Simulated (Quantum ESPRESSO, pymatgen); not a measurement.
## MnO2 (Pyrolusite): a ladder of relaxations against experiment

The experiment: a structure determination of MnO2 (Pyrolusite) (doi:10.1143/JPSJ.30.1311, 1971; from the Crystallography Open Database) gives coordinates of symmetry P4_2/mnm and, in the standard setting, a = 4.3960 Å, c = 2.8710 Å; the temperature isn't stated. Of 5 other database entries left by a screen for date, conditions and known doubts (one for each paper, copies merged, outliers from papers on other subjects dropped), 4 agree within 0.3 % on the edges; their volumes differ by -0.6 to +0.6 %. The database also has entries of this formula in Pnma, Cmmm and C2/m, which weren't examined. The runs start from another database entry of the same phase, one of these (a = 4.4041 Å, c = 2.8765 Å). The calculations give a static lattice, without the thermal and zero-point expansion that the measured cell holds, so a cell somewhat smaller than measured can be the better one. Measured, MnO2 (Pyrolusite) is antiferromagnetic below 92.7 K (arxiv:2401.02109), and the spin runs start from parallel moments. How near does each level of theory come, and at what cost?

Program: Quantum ESPRESSO 7.5. Level of theory: plane-wave DFT, scalar-relativistic, without spin-orbit coupling; levels PBE, vdW-DF-cx, PBE+U, rVV10, rev-vdW-DF2 and PBE-D3(BJ), program as each step says. Results are calculated unless marked as measured.

**1. Set-up**

It takes space group P4_2/mnm (No. 136, tetragonal). The conventional cell has a = 4.404 Å, b = 4.404 Å, c = 2.877 Å, α = 90.00°, β = 90.00°, γ = 90.00°. Nearest to Mn lie 6 O at 1.88 to 1.90 Å. Nearest to O lie 3 Mn at 1.88 to 1.90 Å. Farther neighbours and most contacts between anions are not listed.

**2. PBE, the base run (Quantum ESPRESSO, GBRV 1.5 ultrasoft)**

PBE is the base level; it sets the cell against which the other runs are read. The cutoff is 544 eV.

File pw.in:

```
&control
  calculation = 'vc-relax'
  pseudo_dir = './'
  outdir = './tmp'
  disk_io = 'none'
  tstress = .true.
  tprnfor = .true.
  forc_conv_thr = 3.89e-04
  etot_conv_thr = 1.0e-4
  nstep = 60
/
&system
  ibrav = 0
  nat = 6
  ntyp = 2
  ecutwfc = 40
  ecutrho = 240
  occupations = 'smearing'
  smearing = 'fd'
  degauss = 0.00367
  nspin = 2
  starting_magnetization(1) = 0.60
/
&electrons
  conv_thr = 3.0e-08
  mixing_beta = 0.4
  electron_maxstep = 120
/
&ions
/
&cell
  press_conv_thr = 0.15
/
ATOMIC_SPECIES
  Mn 54.938 mn_pbe_v1.5.uspp.F.UPF
  O 15.999 o_pbe_v1.2.uspp.F.UPF
CELL_PARAMETERS angstrom
  4.40410000 0.00000000 0.00000000
  0.00000000 4.40410000 0.00000000
  0.00000000 0.00000000 2.87650000
ATOMIC_POSITIONS crystal
  Mn 0.00000000 0.00000000 0.00000000
  Mn 0.50000000 0.50000000 0.50000000
  O 0.30460000 0.30460000 0.00000000
  O 0.19540000 0.80460000 0.50000000
  O 0.69540000 0.69540000 0.00000000
  O 0.80460000 0.19540000 0.50000000
K_POINTS automatic
  6 6 9 0 0 0
```

The run is started by

```
$ OMP_NUM_THREADS=1 mpirun -n 4 pw.x -nk 4 -in pw.in > pw.x.log
```

What it wrote:

```text
Program PWSCF v.7.5 starts

     This program is part of the open-source Quantum ESPRESSO suite
     for quantum simulation of materials; please cite
         "P. Giannozzi et al., J. Phys.:Condens. Matter 21 395502 (2009);
         "P. Giannozzi et al., J. Phys.:Condens. Matter 29 465901 (2017);
         "P. Giannozzi et al., J. Chem. Phys. 152 154105 (2020);
          URL
     in publications or presentations arising from this work. More details at

     Parallel version (MPI & OpenMP), running on       4 processor cores
     Number of MPI processes:                 4
     Threads/MPI process:                     1

     MPI processes distributed on     1 nodes
     136146 MiB available memory on the printing compute node when the environment starts

     Current dimensions of program PWSCF are:
     Max number of different atomic species (ntypx) = 10
     Max number of k-points (npk) =  40000
     Max angular momentum in pseudopotentials (lmaxx) =  4
     Message from routine setup:
     using ibrav=0 with symmetry is DISCOURAGED, use correct ibrav instead

     K-points division:     npool     =       4
     Subspace diagonalization in iterative solution of the eigenvalue problem:
     a serial algorithm will be used

     G-vector sticks info
     --------------------
     sticks:   dense  smooth     PW     G-vecs:    dense   smooth      PW
     Sum        1321     877    277                23643    12841    2257

     Using Slab Decomposition

     bravais-lattice index     =            0
     lattice parameter (alat)  =       8.3225  a.u.
     unit-cell volume          =     376.5090 (a.u.)^3
     number of atoms/cell      =            6
     number of atomic types    =            2
     number of electrons       =        54.00
     number of Kohn-Sham states=           32
     kinetic-energy cutoff     =      40.0000  Ry
     charge density cutoff     =     240.0000  Ry
     scf convergence threshold =      3.0E-08
     mixing beta               =       0.4000
     number of iterations used =            8  plain     mixing
     energy convergence thresh.=      1.0E-04
     force convergence thresh. =      3.9E-04
     press convergence thresh. =      1.5E-01
     Exchange-correlation= SLA  PW   PBE  PBE
                           (   1   4   3   4   0   0   0)
     nstep                     =           60

     celldm(1)=   8.322543  celldm(2)=   0.000000  celldm(3)=   0.000000
     celldm(4)=   0.000000  celldm(5)=   0.000000  celldm(6)=   0.000000

     crystal axes: (cart. coord. in units of alat)
               a(1) = (   1.000000   0.000000   0.000000 )
               a(2) = (   0.000000   1.000000   0.000000 )
               a(3) = (   0.000000   0.000000   0.653141 )

     reciprocal axes: (cart. coord. in units 2 pi/alat)
               b(1) = (  1.000000  0.000000  0.000000 )
               b(2) = (  0.000000  1.000000  0.000000 )
               b(3) = (  0.000000  0.000000  1.531062 )

     PseudoPot. # 1 for Mn read from file:
     ./mn_pbe_v1.5.uspp.F.UPF
     Pseudo is Ultrasoft + core correction, Zval = 15.0
     Generated by new atomic code, or converted to UPF format
     Using radial grid of  859 points,  6 beta functions with:
                l(1) =   0
                l(2) =   0
                l(3) =   1
                l(4) =   1
                l(5) =   2
                l(6) =   2
     Q(r) pseudized with  8 coefficients,  rinner =    0.950   0.950   0.950
                                                       0.950   0.950

     PseudoPot. # 2 for O  read from file:
     ./o_pbe_v1.2.uspp.F.UPF
     Pseudo is Ultrasoft + core correction, Zval =  6.0
     Generated by new atomic code, or converted to UPF format
     Using radial grid of  737 points,  5 beta functions with:
                l(1) =   0
                l(2) =   0
                l(3) =   1
                l(4) =   1
[...]
Q(r) pseudized with  8 coefficients,  rinner =    0.900   0.900   0.900
                                                       0.900   0.900

     atomic species   valence    mass     pseudopotential
     Mn               15.00    54.93800     Mn( 1.00)
     O                 6.00    15.99900     O ( 1.00)

     Starting magnetic structure
     atomic species   magnetization
     Mn              0.600
     O               0.000

     16 Sym. Ops., with inversion, found ( 8 have fractional translation)

   Cartesian axes

     site n.     atom                  positions (alat units)
         1        Mn     tau(   1) = (   0.0000000   0.0000000   0.0000000  )
         2        Mn     tau(   2) = (   0.5000000   0.5000000   0.3265707  )
         3        O      tau(   3) = (   0.3046000   0.3046000   0.0000000  )
         4        O      tau(   4) = (   0.1954000   0.8046000   0.3265707  )
         5        O      tau(   5) = (   0.6954000   0.6954000   0.0000000  )
         6        O      tau(   6) = (   0.8046000   0.1954000   0.3265707  )

     number of k points=    50  Fermi-Dirac smearing, width (Ry)=  0.0037
     [... k-point list left out ...]

     Dense  grid:    23643 G-vectors     FFT dimensions: (  48,  48,  30)

     Smooth grid:    12841 G-vectors     FFT dimensions: (  36,  36,  24)

[...]
atomic species   valence    mass     pseudopotential
     Mn               15.00    54.93800     Mn( 1.00)
     O                 6.00    15.99900     O ( 1.00)

     Starting magnetic structure
     atomic species   magnetization
     Mn              0.208
     O               0.016

     16 Sym. Ops., with inversion, found ( 8 have fractional translation)

   Cartesian axes

     site n.     atom                  positions (alat units)
         1        Mn     tau(   1) = (   0.0000000   0.0000000  -0.0000000  )
         2        Mn     tau(   2) = (   0.5058235   0.5058235   0.3270524  )
         3        O      tau(   3) = (   0.3090144   0.3090144   0.0000000  )
         4        O      tau(   4) = (   0.1968091   0.8148379   0.3270524  )
         5        O      tau(   5) = (   0.7026325   0.7026325  -0.0000000  )
         6        O      tau(   6) = (   0.8148379   0.1968091   0.3270524  )

     number of k points=    50  Fermi-Dirac smearing, width (Ry)=  0.0037
     [... k-point list left out ...]

     Dense  grid:    24267 G-vectors     FFT dimensions: (  48,  48,  30)

     Smooth grid:    13161 G-vectors     FFT dimensions: (  36,  36,  24)

     Estimated max dynamical RAM per process >      73.04 MB

     Estimated total dynamical RAM >     256.62 MB

     Check: negative core charge=   -0.000029
     Generating pointlists ...

     Initial potential from superposition of free atoms

     starting charge      52.9998, renormalised to      54.0000
     Starting wfcs are   42 randomized atomic wfcs

[...]
per-process dynamical memory:    51.5 Mb

     Self-consistent Calculation

[...]
total energy              =    -551.75812522 Ry
[...]
iteration # 13     ecut=    40.00 Ry     beta= 0.40
     Davidson diagonalization with overlap
     ethr =  3.34E-10,  avg # of iterations =  3.4

[...]
total cpu time spent up to now is      198.3 secs

     total energy              =    -551.75812528 Ry
     estimated scf accuracy    <       0.00000011 Ry

     total magnetization       =     6.00 Bohr mag/cell
     absolute magnetization    =     6.23 Bohr mag/cell

     iteration # 14     ecut=    40.00 Ry     beta= 0.40
     Davidson diagonalization with overlap
     ethr =  2.00E-10,  avg # of iterations =  1.7

[...]
total cpu time spent up to now is      200.4 secs

     total energy              =    -551.75812527 Ry
     estimated scf accuracy    <       0.00000004 Ry

     total magnetization       =     6.00 Bohr mag/cell
     absolute magnetization    =     6.23 Bohr mag/cell

     iteration # 15     ecut=    40.00 Ry     beta= 0.40
     Davidson diagonalization with overlap
     ethr =  7.71E-11,  avg # of iterations =  3.9

     negative rho (up, down):  0.000E+00 3.488E-07

     total cpu time spent up to now is      202.9 secs

     total energy              =    -551.75812529 Ry
     estimated scf accuracy    <       0.00000002 Ry

     total magnetization       =     6.00 Bohr mag/cell
     absolute magnetization    =     6.23 Bohr mag/cell

     iteration # 16     ecut=    40.00 Ry     beta= 0.40
     Davidson diagonalization with overlap
     ethr =  3.58E-11,  avg # of iterations =  1.5

     negative rho (up, down):  0.000E+00 3.399E-07

     total cpu time spent up to now is      205.0 secs

     total energy              =    -551.75812529 Ry
     estimated scf accuracy    <          1.2E-09 Ry

     total magnetization       =     6.00 Bohr mag/cell
     absolute magnetization    =     6.23 Bohr mag/cell

     iteration # 17     ecut=    40.00 Ry     beta= 0.40
     Davidson diagonalization with overlap
     ethr =  2.26E-12,  avg # of iterations =  4.2

     negative rho (up, down):  0.000E+00 3.305E-07

     Magnetic moment per site  (integrated on atomic sphere of radius R)
[...]
atom   2 (R=0.176)  charge= 11.6529  magn=  2.4201
     atom   3 (R=0.176)  charge=  5.2142  magn=  0.0842
     atom   4 (R=0.176)  charge=  5.2142  magn=  0.0842
     atom   5 (R=0.176)  charge=  5.2142  magn=  0.0842
     atom   6 (R=0.176)  charge=  5.2142  magn=  0.0842

     total cpu time spent up to now is      207.5 secs

     End of self-consistent calculation
     [... eigenvalues left out ...]
     the Fermi energy is    10.3576 ev

!    total energy              =    -551.75812529 Ry
     estimated scf accuracy    <          9.2E-11 Ry
     smearing contrib. (-TS)   =      -0.00041036 Ry
     internal energy E=F+TS    =    -551.75771493 Ry

     The total energy is F=E-TS. E is the sum of the following terms:
     one-electron contribution =    -268.90600345 Ry
     hartree contribution      =     161.20906106 Ry
     xc contribution           =     -82.10514595 Ry
     ewald contribution        =    -361.95562659 Ry

     total magnetization       =     6.00 Bohr mag/cell
     absolute magnetization    =     6.23 Bohr mag/cell

     convergence has been achieved in  17 iterations

     negative rho (up, down):  0.000E+00 3.305E-07

     Forces acting on atoms (cartesian axes, Ry/au):

[...]
atom    2 type  1   force =     0.00000000    0.00000000    0.00000000
     atom    3 type  2   force =    -0.00002037   -0.00002037   -0.00000000
     atom    4 type  2   force =     0.00002037   -0.00002037    0.00000000
     atom    5 type  2   force =     0.00002037    0.00002037   -0.00000000
     atom    6 type  2   force =    -0.00002037    0.00002037    0.00000000

     Total force =     0.000058     Total SCF correction =     0.000001

     Computing stress (Cartesian axis) and pressure

     negative rho (up, down):  0.000E+00 3.305E-07
          total   stress  (Ry/bohr**3)                   (kbar)     P=        0.24
   0.00000214   0.00000000   0.00000000            0.31        0.00        0.00
   0.00000000   0.00000214   0.00000000            0.00        0.31        0.00
   0.00000000   0.00000000   0.00000071            0.00        0.00        0.11

     Message from routine punch:
     Nothing written, as per user request (disk_io='none')

     [... timings left out ...]
=------------------------------------------------------------------------------=
   JOB DONE.
=------------------------------------------------------------------------------=
```

It took 3.5 min on 4 MPI ranks of Arm Neoverse V1, shared host; peak memory 0.41 GiB.

The steps of the relaxation:

| step | energy less that of the first step (eV) | largest force (eV/Å) | volume (Å³) |
| --- | --- | --- | --- |
| 1 | 0.0000 | 0.0667 | 55.79 |
| 2 | -0.0225 | 0.1304 | 57.36 |
| 3 | -0.0255 | 0.0473 | 57.16 |
| 4 | -0.0260 | 0.0033 | 57.16 |
| 5 | -0.0260 | 0.0038 | 57.18 |
| 6 | -0.0260 | 0.0020 | 57.19 |
| 7 | -0.0260 | 0.0005 | 57.18 |
| 8 | -0.0266 | 0.0007 | 57.18 |

| conventional cell, symmetrised | before | after | change |
| --- | --- | --- | --- |
| a (Å) | 4.404 | 4.455 | +1.2 % |
| b (Å) | 4.404 | 4.455 | +1.2 % |
| c (Å) | 2.877 | 2.881 | +0.1 % |
| volume (Å³/atom) | 9.30 | 9.53 | +2.5 % |

The relaxed structure:

```xyz
6
Lattice="4.4554 0.0000 0.0000 0.0000 4.4554 0.0000 0.0000 0.0000 2.8807" Properties=species:S:1:pos:R:3 pbc="T T T"
Mn    0.0000    0.0000    0.0000
Mn    2.2277    2.2277    1.4404
O     1.3609    1.3609    0.0000
O     0.8668    3.5886    1.4404
O     3.0945    3.0945    0.0000
O     3.5886    0.8668    1.4404
```

Quantum ESPRESSO ends a cell relaxation with one calculation on a basis chosen anew, whose energy isn't comparable with those of the walk. The program keeps the symmetry of the start, so no distortion to lower symmetry was tested.

Conventional cell: a = 4.4554 Å (+1.35 %), c = 2.8807 Å (+0.34 %); volume 9.531 Å³ an atom; total moment 6.00 μB a primitive cell.

PBE: volume error +3.1 %. Part of it may come from the ferromagnetic order that the start imposes.

**3. vdW-DF-cx**

vdW-DF-cx is a nonlocal functional that holds dispersion in the density itself; it runs on the PBE potentials.

Edit pw.in of step 2 so:

```diff
@@ -20,2 +20,3 @@
   degauss = 0.00367
+  input_dft = 'vdw-df-cx'
   nspin = 2
```

What it wrote:

```text
[banner, memory and clock lines left out]
Program PWSCF v.7.5 starts

          URL

     IMPORTANT: XC functional enforced from input :
     Exchange-correlation= VDW-DF-CX
                           (   1   4  27   0   1   0   0)
     Any further DFT definition will be discarded
     Please, verify this is what you really want

     Message from routine setup:
[...]
Message from routine punch:
     Nothing written, as per user request (disk_io='none')

     [... timings left out ...]
Note: The following floating-point exceptions are signalling: IEEE_UNDERFLOW_FLAG
Note: The following floating-point exceptions are signalling: IEEE_UNDERFLOW_FLAG
Note: The following floating-point exceptions are signalling: IEEE_UNDERFLOW_FLAG
Note: The following floating-point exceptions are signalling: IEEE_UNDERFLOW_FLAG
[key lines of the parts left out:]
!    total energy              =    -551.48738679 Ry
total magnetization       =     5.98 Bohr mag/cell
the Fermi energy is    10.8221 ev
convergence has been achieved in  17 iterations
```

The job ended after 3.1 min (4 MPI ranks; peak memory 0.57 GiB; 12 min of CPU time).

Conventional cell: a = 4.4110 Å (+0.34 %), c = 2.8573 Å (-0.48 %); volume 9.266 Å³ an atom; total moment 5.98 μB a primitive cell.

vdW-DF-cx: volume error +0.2 %, against +3.1 % for PBE; the edges move by 1.00 % at most.

**4. PBE+U (Mn 3.9 eV)**

A Hubbard U localises the open shell, which usually raises moments and volume.

Edit pw.in of step 3 so:

```diff
@@ -20,3 +20,2 @@
   degauss = 0.00367
-  input_dft = 'vdw-df-cx'
   nspin = 2
@@ -50 +49,3 @@
   6 6 9 0 0 0
+HUBBARD ortho-atomic
+  U Mn-3d 3.9
```

What it wrote:

```text
[banner, memory and clock lines left out]
Program PWSCF v.7.5 starts

          URL

     Message from routine setup:
     using ibrav=0 with symmetry is DISCOURAGED, use correct ibrav instead

     G-vector sticks info

     bravais-lattice index     =            0
     lattice parameter (alat)  =       8.3225  a.u.
     unit-cell volume          =     376.5090 (a.u.)^3
     number of atoms/cell      =            6
[...]
Computing stress (Cartesian axis) and pressure

     negative rho (up, down):  0.000E+00 6.434E-04
          total   stress  (Ry/bohr**3)                   (kbar)     P=        1.59
[...]
0.00000000   0.00000862   0.00000000            0.00        1.27        0.00
   0.00000000   0.00000000   0.00001513            0.00        0.00        2.23

     Message from routine punch:
     Nothing written, as per user request (disk_io='none')

     [... timings left out ...]
[key lines of the parts left out:]
!    total energy              =    -551.38421613 Ry
total magnetization       =     6.05 Bohr mag/cell
the Fermi energy is     9.3063 ev
convergence has been achieved in  18 iterations
```

Run time: 4.8 min. Hardware: 4 MPI ranks; peak memory 0.47 GiB; 19 min of CPU time.

Conventional cell: a = 4.4704 Å (+1.69 %), c = 2.9607 Å (+3.13 %); volume 9.861 Å³ an atom; total moment 6.05 μB a primitive cell.

PBE+U (Mn 3.9 eV): volume error +6.6 %, against +3.1 % for PBE; the edges move by 2.78 % at most.

**5. rVV10**

rVV10 joins a stiff exchange to a nonlocal correlation term; it runs on the PBE potentials.

Edit pw.in of step 4 so:

```diff
@@ -20,2 +20,3 @@
   degauss = 0.00367
+  input_dft = 'rvv10'
   nspin = 2
@@ -49,3 +50 @@
   6 6 9 0 0 0
-HUBBARD ortho-atomic
-  U Mn-3d 3.9
```

What it wrote:

```text
[banner, memory and clock lines left out]
Program PWSCF v.7.5 starts

          URL

     IMPORTANT: XC functional enforced from input :
     Exchange-correlation= RVV10
                           (   1   4  13   4  26   0   0)
     Any further DFT definition will be discarded
     Please, verify this is what you really want

     Message from routine setup:
[...]
Computing stress (Cartesian axis) and pressure

          total   stress  (Ry/bohr**3)                   (kbar)     P=        0.83
[...]
0.00000000   0.00000709   0.00000000            0.00        1.04        0.00
   0.00000000   0.00000000   0.00000279            0.00        0.00        0.41

     Message from routine punch:
     Nothing written, as per user request (disk_io='none')

     [... timings left out ...]
[key lines of the parts left out:]
!    total energy              =    -552.35080032 Ry
total magnetization       =     6.00 Bohr mag/cell
the Fermi energy is    10.1437 ev
convergence has been achieved in  17 iterations
```

Elapsed: 3.6 min, on 4 MPI ranks; peak memory 0.54 GiB; 14 min of CPU time.

Conventional cell: a = 4.4641 Å (+1.55 %), c = 2.9005 Å (+1.03 %); volume 9.634 Å³ an atom; total moment 6.00 μB a primitive cell.

rVV10: volume error +4.2 %, against +3.1 % for PBE; the edges move by 0.69 % at most.

[end of part 1 of 2]

[Logs are printed without paths, hosts, clocks, repeated set-up lines and the standing remarks that a program may print on its own settings, such as how far it seeks lower states.]

[Hosts, paths, dates, database ids (printed as entryN), source tags and the programs' standing remarks are cut or masked in the printed files.]

[Quantum ESPRESSO's closing line is left out.]
